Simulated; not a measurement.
# Li_Ba (−1) in a 80-atom cell of BaLiF3 (Pm-3m)

Wanted: the geometry of Li_Ba at charge −1 in BaLiF3 (Pm-3m), and the states that it brings. We take a cell of 80 host atoms with 1 Ba taken out and 1 Li put in.

Program: an electronic-structure code. Level of theory: plane-wave PAW DFT, PBEsol; relaxation and single points of a defect supercell at fixed charge in a uniform background. Results are calculated unless marked as measured.

### 1. Set-up

The cell holds 80 atoms: 15 Ba, 17 Li and 48 F. Cell: a = 11.197 Å, b = 11.197 Å, c = 11.197 Å, α = 60.0°, β = 60.0°, γ = 60.0°. It derives from BaLiF3 (space group Pm-3m). Nearest the centre at fractional (0.500, 0.500, 0.500): Li71 at 0.00 Å, F58 at 2.80 Å, F38 at 2.80 Å, F36 at 2.80 Å, F59 at 2.80 Å, F55 at 2.80 Å, F65 at 2.80 Å, F40 at 2.80 Å. The cell carries charge −1.

Known beforehand: the electronic dielectric constant, 2.69, and the static one, 15.66, from a response run on this crystal (DFPT, PBEsol) at that run's own cell.

The cell's shortest repeat is 11.2 Å.

### 2. Relaxation, PBEsol

Random displacements of about 0.05 Å break the site symmetry at the start, so that the relaxation can reach a distorted minimum if there is one. Forces are taken at one point at (¼, ¼, ¼). The cell holds 1 electron more than the neutral one, with a uniform background that keeps it neutral on the whole.

Input file qm1.relax/input.yaml:

```yaml
crystal:
  lattice:
    - [0.0, 7.91722089, 7.91722089]
    - [7.91722089, 0.0, 7.91722089]
    - [7.91722089, 7.91722089, 0.0]
  atoms:
    - { symbol: Ba, position: [0.0, 0.0, 0.0] }
    - { symbol: Ba, position: [0.25, 0.25, 0.25] }
    - { symbol: Li, position: [0.125, 0.125, 0.125] }
    - { symbol: Li, position: [0.375, 0.375, 0.375] }
    - { symbol: F, position: [0.0, 0.25, 0.25] }
    - { symbol: F, position: [0.25, 0.0, 0.0] }
    - { symbol: F, position: [0.0, 0.0, 0.25] }
    - { symbol: F, position: [0.25, 0.25, 0.0] }
    - { symbol: F, position: [0.0, 0.25, 0.0] }
    - { symbol: F, position: [0.25, 0.0, 0.25] }
    - { symbol: Ba, position: [0.0, 0.0, 0.5] }
    - { symbol: Ba, position: [0.25, 0.25, 0.75] }
    - { symbol: Li, position: [0.125, 0.125, 0.625] }
    - { symbol: Li, position: [0.375, 0.375, 0.875] }
    - { symbol: F, position: [0.0, 0.25, 0.75] }
    - { symbol: F, position: [0.25, 0.0, 0.5] }
    - { symbol: F, position: [0.0, 0.0, 0.75] }
    - { symbol: F, position: [0.25, 0.25, 0.5] }
    - { symbol: F, position: [0.0, 0.25, 0.5] }
    - { symbol: F, position: [0.25, 0.0, 0.75] }
    - { symbol: Ba, position: [0.0, 0.5, 0.0] }
    - { symbol: Ba, position: [0.25, 0.75, 0.25] }
    - { symbol: Li, position: [0.125, 0.625, 0.125] }
    - { symbol: Li, position: [0.375, 0.875, 0.375] }
    - { symbol: F, position: [0.0, 0.75, 0.25] }
    - { symbol: F, position: [0.25, 0.5, 0.0] }
    - { symbol: F, position: [0.0, 0.5, 0.25] }
    - { symbol: F, position: [0.25, 0.75, 0.0] }
    - { symbol: F, position: [0.0, 0.75, 0.0] }
    - { symbol: F, position: [0.25, 0.5, 0.25] }
    - { symbol: Ba, position: [0.0, 0.5, 0.5] }
    - { symbol: Ba, position: [0.25, 0.75, 0.75] }
    - { symbol: Li, position: [0.125, 0.625, 0.625] }
    - { symbol: Li, position: [0.375, 0.875, 0.875] }
    - { symbol: F, position: [0.0, 0.75, 0.75] }
    - { symbol: F, position: [0.25, 0.5, 0.5] }
    - { symbol: F, position: [0.0, 0.5, 0.75] }
    - { symbol: F, position: [0.25, 0.75, 0.5] }
    - { symbol: F, position: [0.0, 0.75, 0.5] }
    - { symbol: F, position: [0.25, 0.5, 0.75] }
    - { symbol: Ba, position: [0.5, 0.0, 0.0] }
    - { symbol: Ba, position: [0.75, 0.25, 0.25] }
    - { symbol: Li, position: [0.625, 0.125, 0.125] }
    - { symbol: Li, position: [0.875, 0.375, 0.375] }
    - { symbol: F, position: [0.5, 0.25, 0.25] }
    - { symbol: F, position: [0.75, 0.0, 0.0] }
    - { symbol: F, position: [0.5, 0.0, 0.25] }
    - { symbol: F, position: [0.75, 0.25, 0.0] }
    - { symbol: F, position: [0.5, 0.25, 0.0] }
    - { symbol: F, position: [0.75, 0.0, 0.25] }
    - { symbol: Ba, position: [0.5, 0.0, 0.5] }
    - { symbol: Ba, position: [0.75, 0.25, 0.75] }
    - { symbol: Li, position: [0.625, 0.125, 0.625] }
    - { symbol: Li, position: [0.875, 0.375, 0.875] }
    - { symbol: F, position: [0.5, 0.25, 0.75] }
    - { symbol: F, position: [0.75, 0.0, 0.5] }
    - { symbol: F, position: [0.5, 0.0, 0.75] }
    - { symbol: F, position: [0.75, 0.25, 0.5] }
    - { symbol: F, position: [0.5, 0.25, 0.5] }
    - { symbol: F, position: [0.75, 0.0, 0.75] }
    - { symbol: Ba, position: [0.5, 0.5, 0.0] }
    - { symbol: Ba, position: [0.75, 0.75, 0.25] }
    - { symbol: Li, position: [0.625, 0.625, 0.125] }
    - { symbol: Li, position: [0.875, 0.875, 0.375] }
    - { symbol: F, position: [0.5, 0.75, 0.25] }
    - { symbol: F, position: [0.75, 0.5, 0.0] }
    - { symbol: F, position: [0.5, 0.5, 0.25] }
    - { symbol: F, position: [0.75, 0.75, 0.0] }
    - { symbol: F, position: [0.5, 0.75, 0.0] }
    - { symbol: F, position: [0.75, 0.5, 0.25] }
    - { symbol: Li, position: [0.5, 0.5, 0.5] }
    - { symbol: Ba, position: [0.75, 0.75, 0.75] }
    - { symbol: Li, position: [0.625, 0.625, 0.625] }
    - { symbol: Li, position: [0.875, 0.875, 0.875] }
    - { symbol: F, position: [0.5, 0.75, 0.75] }
    - { symbol: F, position: [0.75, 0.5, 0.5] }
    - { symbol: F, position: [0.5, 0.5, 0.75] }
    - { symbol: F, position: [0.75, 0.75, 0.5] }
    - { symbol: F, position: [0.5, 0.75, 0.5] }
    - { symbol: F, position: [0.75, 0.5, 0.75] }
  host:
    repeats: [2, 2, 2]
    atoms:
      - { symbol: Ba, position: [0.0, 0.0, 0.0] }
      - { symbol: Ba, position: [0.5, 0.5, 0.5] }
      # ... 8 more atoms of the perfect host
total_charge: -1
basis:
  ecutwfc: 420
  xc_grid: 2
hamiltonian:
  xc: pbesol
kpoints:
  mp_grid: { grid: [1, 1, 1], shift: [0.25, 0.25, 0.25] }
scf:
  occupations: { method: fixed }
  max_iter: 100
output:
  forces: true
  charged_corrections:
    epsilon: 2.69
    static_epsilon: 15.66
    defect_position: [0.5, 0.5, 0.5]
relax:
  f_tol: 0.02
  max_steps: 80
  random_displacement: { amplitude: 0.05, seed: 9188 }
checkpoint:
  write: "../qm1.relax.run"
  compress: false
  write_wavefunctions: true
  write_every: 100000
```

Run with:

```sh
$ dft run input.yaml --threads 4 --pin off --max-ram 7536MiB --backend cpu --events-out ev --progress --plain --runs-dir out
```

Numbers of over 12 decimals in the logs are rounded to 6 here.

The log of the run:

```text
[... repeated set-up lines and file paths are left out, and long positions are rounded to six places ...]
Engine: dft, aarch64-unknown-linux-gnu
Pseudopotentials: kind: paw
Pseudopotential: Ba, paw, valence charge 10, recommended cutoff 420 eV (normal), Ba.paw
Pseudopotential: Li, paw, valence charge 3, recommended cutoff 420 eV (normal), Li.paw
Pseudopotential: F, paw, valence charge 7, recommended cutoff 420 eV (normal), F.paw
Functional definition: PBEsol
  exchange = pbesol_x
  correlation = pbesol_c
Crystal: 80 atoms, lattice volume = 992.541 Å³
Basis set: ecut = 420 eV, 19579 PW (Γ), exchange–correlation on 150×150×150 points (8 copies of the dense FFT grid, shifted against one another)
Bands: 349, of which v1, the nominal top of the filled ones, is band 269 counted from 1 (268 counted from 0)
Symmetry: 1 space group operations
k-points: 1
Non-local potential: Ba, projectors of the file, l = 0: 3, l = 1: 2, l = 2: 2, l = 3: 2
Non-local potential: Li, projectors of the file, l = 0: 3, l = 1: 2, l = 2: 1
Non-local potential: F, projectors of the file, l = 0: 2, l = 1: 2, l = 2: 1
PAW form: soft (Blöchl's): semilocal exchange-correlation on the pseudo side does not see the compensation charge
PAW frozen core: Ba, regenerated for the run's functional, and the local potential with it (the file was generated under x = pbe(κ = 0.804, μ = 0.219515), c = pbe(β = 0.066725))
PAW frozen core: F, regenerated for the run's functional, and the local potential with it (the file was generated under x = pbe(κ = 0.804, μ = 0.219515), c = pbe(β = 0.066725))
PAW one-centre angular grid: Ba, 194 points (default); XC on 64 Gauss nodes
PAW one-centre angular grid: Li, 110 points (default); XC on 64 Gauss nodes
PAW one-centre angular grid: F, 110 points (default); XC on 64 Gauss nodes
Initial density: superposition of atomic densities (neutral atoms scaled as one to the charged cell's electrons: chi_scale 0, normalization atom), corrected by the library's trained network
Initial wavefunctions: pseudopotential atomic-orbital guess
Functional: x = pbesol(κ = 0.804, μ = 0.123457), c = pbesol(β = 0.046)
SCF iter   1: F=—  HF=-129946.626143 eV  |F-HF|=—  |Δ(HF+E_count)|=         —  Δρ=1.99e-2  dr2=2.47e0  ethr=1.77e-3  ⟨swp⟩=6.0  Hψ=1111  notcnv=0  defer=78
preconditioner: auto → Resta (q_TF=auto, 2.464 Å⁻¹)  ε∞=3.4  [insulator: Δε(μ)=6.023 eV  Ē_g=17.230 eV  n_scr=258 (ndim 8)  ℏωp=26.5 eV  f_vac=0.012  ε∞_Penn≈3.4]
SCF iter   2: F=—  HF=-129945.924980 eV  |F-HF|=—  |Δ(HF+E_count)|=   7.01e-1  Δρ=3.85e-3  dr2=5.59e-2  ethr=4.59e-4  ⟨swp⟩=2.0  Hψ=582  notcnv=0  defer=78
SCF iter   3: F=—  HF=-129945.917093 eV  |F-HF|=—  |Δ(HF+E_count)|=   7.89e-3  Δρ=1.30e-3  dr2=1.15e-2  ethr=1.04e-5  ⟨swp⟩=4.0  Hψ=685  notcnv=0  defer=78
SCF iter   4: F=—  HF=-129945.919930 eV  |F-HF|=—  |Δ(HF+E_count)|=   2.84e-3  Δρ=2.65e-4  dr2=5.13e-4  ethr=2.14e-6  ⟨swp⟩=2.0  Hψ=548  notcnv=0  defer=78
SCF iter   5: F=—  HF=-129945.921372 eV  |F-HF|=—  |Δ(HF+E_count)|=   1.44e-3  Δρ=1.54e-4  dr2=1.52e-4  ethr=9.53e-8  ⟨swp⟩=2.0  Hψ=586  notcnv=0  defer=78
SCF iter   6: F=-129945.921367 eV  HF=-129945.921365 eV  |F-HF|=2.53e-6  |Δ(HF+E_count)|=   7.63e-6  Δρ=2.42e-5  dr2=7.79e-6  ethr=1.86e-9  ⟨swp⟩=4.0  Hψ=1422  notcnv=0
SCF 1 converged in 6 iterations: F = -129945.921367 eV  dr2 = 7.79e-6
  greatest PAW one-centre occupation: 1.000 electrons in one spin orbital (limit 2), on the Li atom at site 22 (counted from 0), in its partial waves of l = 0
relax step   1: F+E_penalty+E_count = -129945.92136707 eV  Δ(F+E_penalty+E_count) = +0.000e0 eV  max|allowed force component| = 1.002e0 eV/Å  Δτ_max = 0.0000 Å  (6 SCF iters, dr2 threshold 1.00e-5 eV, accepted)
[... the SCF cycles and remarks between the steps are left out from here to the last step ...]
relax step   2: F+E_penalty+E_count = -129946.25945561 eV  Δ(F+E_penalty+E_count) = -3.381e-1 eV  max|allowed force component| = 9.096e-1 eV/Å  Δτ_max = 0.1972 Å  (6 SCF iters, dr2 threshold 6.27e-5 eV, accepted)
relax step   3: F+E_penalty+E_count = -129946.59753650 eV  Δ(F+E_penalty+E_count) = -3.381e-1 eV  max|allowed force component| = 3.686e-1 eV/Å  Δτ_max = 0.2000 Å  (5 SCF iters, dr2 threshold 5.17e-5 eV, accepted)
relax step   4: F+E_penalty+E_count = -129946.77008427 eV  Δ(F+E_penalty+E_count) = -1.725e-1 eV  max|allowed force component| = 3.353e-1 eV/Å  Δτ_max = 0.1951 Å  (6 SCF iters, dr2 threshold 2.23e-5 eV, accepted)
relax step   5: F+E_penalty+E_count = -129946.89778639 eV  Δ(F+E_penalty+E_count) = -1.277e-1 eV  max|allowed force component| = 3.493e-1 eV/Å  Δτ_max = 0.1971 Å  (5 SCF iters, dr2 threshold 1.85e-5 eV, accepted)
relax step   6: F+E_penalty+E_count = -129947.00608309 eV  Δ(F+E_penalty+E_count) = -1.083e-1 eV  max|allowed force component| = 1.567e-1 eV/Å  Δτ_max = 0.1952 Å  (5 SCF iters, dr2 threshold 1.00e-4 eV, accepted)
relax step   7: F+E_penalty+E_count = -129947.06762375 eV  Δ(F+E_penalty+E_count) = -6.154e-2 eV  max|allowed force component| = 1.358e-1 eV/Å  Δτ_max = 0.1827 Å  (6 SCF iters, dr2 threshold 4.94e-6 eV, accepted)
relax step   8: F+E_penalty+E_count = -129947.10355521 eV  Δ(F+E_penalty+E_count) = -3.593e-2 eV  max|allowed force component| = 1.672e-1 eV/Å  Δτ_max = 0.1953 Å  (6 SCF iters, dr2 threshold 3.71e-6 eV, accepted)
relax step   9: F+E_penalty+E_count = -129947.12887725 eV  Δ(F+E_penalty+E_count) = -2.532e-2 eV  max|allowed force component| = 3.800e-2 eV/Å  Δτ_max = 0.2000 Å  (6 SCF iters, dr2 threshold 2.10e-5 eV, accepted)
relax step  10: F+E_penalty+E_count = -129947.13473270 eV  Δ(F+E_penalty+E_count) = -5.855e-3 eV  max|allowed force component| = 2.145e-2 eV/Å  Δτ_max = 0.0597 Å  (7 SCF iters, accepted)
SCF iter   1: F=—  HF=-129947.134023 eV  |F-HF|=—  |Δ(HF+E_count)|=         —  Δρ=8.37e-4  dr2=2.10e-3  ethr=3.93e-6  ⟨swp⟩=5.0  Hψ=674  notcnv=0  defer=78
SCF iter   2: F=—  HF=-129947.133762 eV  |F-HF|=—  |Δ(HF+E_count)|=   2.61e-4  Δρ=4.19e-4  dr2=4.81e-4  ethr=3.90e-7  ⟨swp⟩=2.0  Hψ=450  notcnv=0  defer=78
SCF iter   3: F=—  HF=-129947.133786 eV  |F-HF|=—  |Δ(HF+E_count)|=   2.39e-5  Δρ=4.90e-5  dr2=1.24e-5  ethr=8.94e-8  ⟨swp⟩=2.0  Hψ=543  notcnv=0  defer=76
SCF iter   4: F=—  HF=-129947.135223 eV  |F-HF|=—  |Δ(HF+E_count)|=   1.44e-3  Δρ=3.32e-5  dr2=6.35e-6  ethr=2.30e-9  ⟨swp⟩=2.0  Hψ=543  notcnv=0  defer=75
SCF iter   5: F=—  HF=-129947.135222 eV  |F-HF|=—  |Δ(HF+E_count)|=   1.19e-6  Δρ=6.07e-6  dr2=1.65e-7  ethr=1.18e-9  ⟨swp⟩=2.0  Hψ=511  notcnv=0  defer=75
SCF iter   6: F=-129947.135222 eV  HF=-129947.135222 eV  |F-HF|=3.01e-9  |Δ(HF+E_count)|=   1.27e-7  Δρ=1.35e-6  dr2=1.05e-8  ethr=1.86e-11  ⟨swp⟩=5.0  Hψ=1065  notcnv=0
SCF 11 converged in 6 iterations: F = -129947.135222 eV  dr2 = 1.05e-8
relax step  11: F+E_penalty+E_count = -129947.13522241 eV  Δ(F+E_penalty+E_count) = -4.897e-4 eV  max|allowed force component| = 3.512e-3 eV/Å  Δτ_max = 0.0154 Å  (6 SCF iters, accepted)
NSCF: frozen V_eff on 1 k-points
the band table was solved once a step of the walk had ended and its energy, with any forces and stress, was formed, with the checks that follow a solve (1622 applications of the Hamiltonian). They found nothing against the state; [...]
SCF converged after 6 iterations
Free energy (F): -129947.135222 eV
Harris-Foulkes:  -129947.135222 eV  (|F-HF|=3.01e-9)
Internal energy: -129947.135222 eV  (E = F + TS)
E sigma→0 (E₀):  -129947.135222 eV
Fermi energy:    4.648444 eV
--- Per-component energies (eV) ---
  E_band       = -2506.339622
  E_kinetic    = 12878.360930
  E_local      = -30981.729981  (includes V_loc(G=0)·N_el)
  E_nonlocal   = 3855.434930
  E_hartree    = 11436.958027
  E_xc         = -6520.150178
  E_vxc        = -7218.194330  (∫ρ·V_xc dr)
  E_paw        = -86736.897285  (= ΣΔE_a)
  E_vpaw       = -3914.226306  (= ΣTr[D̂ρ^β])
  E_aug_tail   = 0.098736  (compensation charges beyond the density's cutoff)
  E_ewald      = -33883.519144
  E_core_change = 4.308744  (= ΣΔE_core)
  E_smearing   = -0.000000  (= −TS)
  E_closure    = 0.000000  (closes the sum)
  E_deformation_potential = -17.773039  (in the stress; not in F)
  Σ components = -129947.135222   (vs F -129947.135222, Δ=0.00e0)
--- Forces (eV/Å), atoms counted from 1 ---
  atom   1  Ba    -0.00039917     0.00174381     0.00033160
  atom   2  Ba     0.00034224    -0.00030524     0.00005966
  [... 35 atoms left out ...]
  atom  38  F     -0.00031025    -0.00030066     0.00032348
  [... 1 atom left out ...]
  atom  40  F      0.00011853     0.00003217     0.00068035
  [... 14 atoms left out ...]
  atom  55  F     -0.00006255     0.00054696     0.00009839
  [... 2 atoms left out ...]
  atom  58  F      0.00001876     0.00045726    -0.00012115
  [... 6 atoms left out ...]
  atom  65  F     -0.00002956    -0.00022771    -0.00218800
  [... 4 atoms left out ...]
  atom  70  F      0.00035135    -0.00019163    -0.00025229
  atom  71  Li     0.00003266     0.00205296    -0.00066913
  [... 4 atoms left out ...]
  atom  76  F      0.00002742     0.00018500    -0.00047865
  atom  77  F     -0.00026190     0.00021635    -0.00008749
  [... 1 atom left out ...]
  atom  79  F     -0.00020136    -0.00018197    -0.00042821
  [... 1 atom left out ...]
  max |Σ_I F_I| component: 2.43e-5 eV/Å
--- Charged-cell corrections in eV (Makov–Payne, q = -1.000 e, ε = 15.660) ---
  F (periodic)     = -129947.135222  (uncorrected; the corrections below are reported, never added to it)
  E_corr1          = +0.133123  (monopole, q²α_M/2εL)
  F Makov-Payne    = -129947.002099  (F + E_corr1; no measured alignment; for a localised charge, not one spread in a band: unchecked)
  no potential alignment in this run, which stands beside a crystal: run the host's input off dft write-host-input, and read the two finished runs by dft place-levels (neither reads a slab, a wire or a sheet, whose cell leaves a vacuum)
--- Band table (eV) ---
  k-point 0: bands = ["-37.1316", "-35.4601", "-35.4586", "-35.4581", [... 341 left out ...] "16.0128", "16.0457", "16.0745", "16.0805"]
--- Relaxed structure (11 steps of the walk, 11 accepted, 0 SCFs on fresh bases) ---
  F+E_penalty+E_count = -129947.13522241 eV   max|allowed force component| = 3.512e-3 eV/Å
  atoms:
    - { symbol: Ba, position: [-0.004709, 0.004339, -0.004258] }
    - { symbol: Ba, position: [0.250148, 0.249520, 0.250553] }
    [... 35 atoms left out ...]
    - { symbol: F, position: [0.260737, 0.739006, 0.497436] }
    [... 1 atom left out ...]
    - { symbol: F, position: [0.241550, 0.498059, 0.762251] }
    [... 14 atoms left out ...]
    - { symbol: F, position: [0.500719, 0.236999, 0.763093] }
    [... 2 atoms left out ...]
    - { symbol: F, position: [0.762744, 0.236937, 0.500954] }
    [... 6 atoms left out ...]
    - { symbol: F, position: [0.497750, 0.739969, 0.260208] }
    [... 4 atoms left out ...]
    - { symbol: F, position: [0.761905, 0.498171, 0.241907] }
    - { symbol: Li, position: [0.427742, 0.571956, 0.428135] }
    [... 4 atoms left out ...]
    - { symbol: F, position: [0.763092, 0.498860, 0.501248] }
    - { symbol: F, position: [0.500715, 0.498987, 0.763602] }
    [... 1 atom left out ...]
    - { symbol: F, position: [0.501725, 0.758257, 0.502081] }
    [... 1 atom left out ...]
```

Elapsed: 2.8 min, on 4 threads of Arm Neoverse V1, shared host; peak memory 2.1 GiB; 11 min of CPU time.

Relaxation path:

```
step  energy less that of the first step (eV)  largest force component (eV/Å)
   1                                   0.0000                          1.0019
   2                                  -0.3381                          0.9096
   3                                  -0.6762                          0.3686
   4                                  -0.8487                          0.3353
   5                                  -0.9764                          0.3493
   6                                  -1.0847                          0.1567
   7                                  -1.1463                          0.1358
   8                                  -1.1822                          0.1672
   9                                  -1.2075                          0.0380
  10                                  -1.2134                          0.0214
  11                                  -1.2139                          0.0035
```

The atoms that moved most (Å, from the sites as typed, ahead of the random displacement, the mean shift of all atoms taken out):

```csv
atom,dx,dy,dz,length
Li71,0.000,-1.142,0.000,1.142
F77,0.099,0.112,0.000,0.150
F76,0.000,0.113,0.097,0.149
F58,-0.097,0.108,0.000,0.145
F55,0.000,0.108,-0.095,0.144
Ba22,-0.001,-0.138,-0.001,0.138
Ba52,-0.001,-0.131,-0.001,0.131
F67,0.110,0.069,0.000,0.129
```

The largest force component ends at 0.0035 eV/Å, within the tolerance of 0.02 eV/Å. The energy fell by 1.21 eV, counted from the randomly displaced start.

Neighbours of Li71 at the end:

| atom | distance (Å) |
| --- | --- |
| F67 | 2.021 |
| F38 | 2.025 |
| F36 | 2.036 |
| F65 | 2.038 |
| Li63 | 2.882 |
| Li4 | 2.882 |
| Li33 | 2.882 |
| Li24 | 2.883 |

[end of part 1 of 2]

[Logs are printed without paths, hosts, clocks, repeated set-up lines and the standing remarks that a program may print on its own settings, such as how far it seeks lower states.]

[Hosts, paths, dates, database ids (printed as entryN), source tags and the programs' standing remarks are cut or masked in the printed files.]

[A defect's name tells the site on which it was built; relaxed atoms can leave that site.]

[For some hosts the program warned that the k-mesh of the response run may be too coarse for force constants and the static dielectric constant; such warnings are not shown here.]
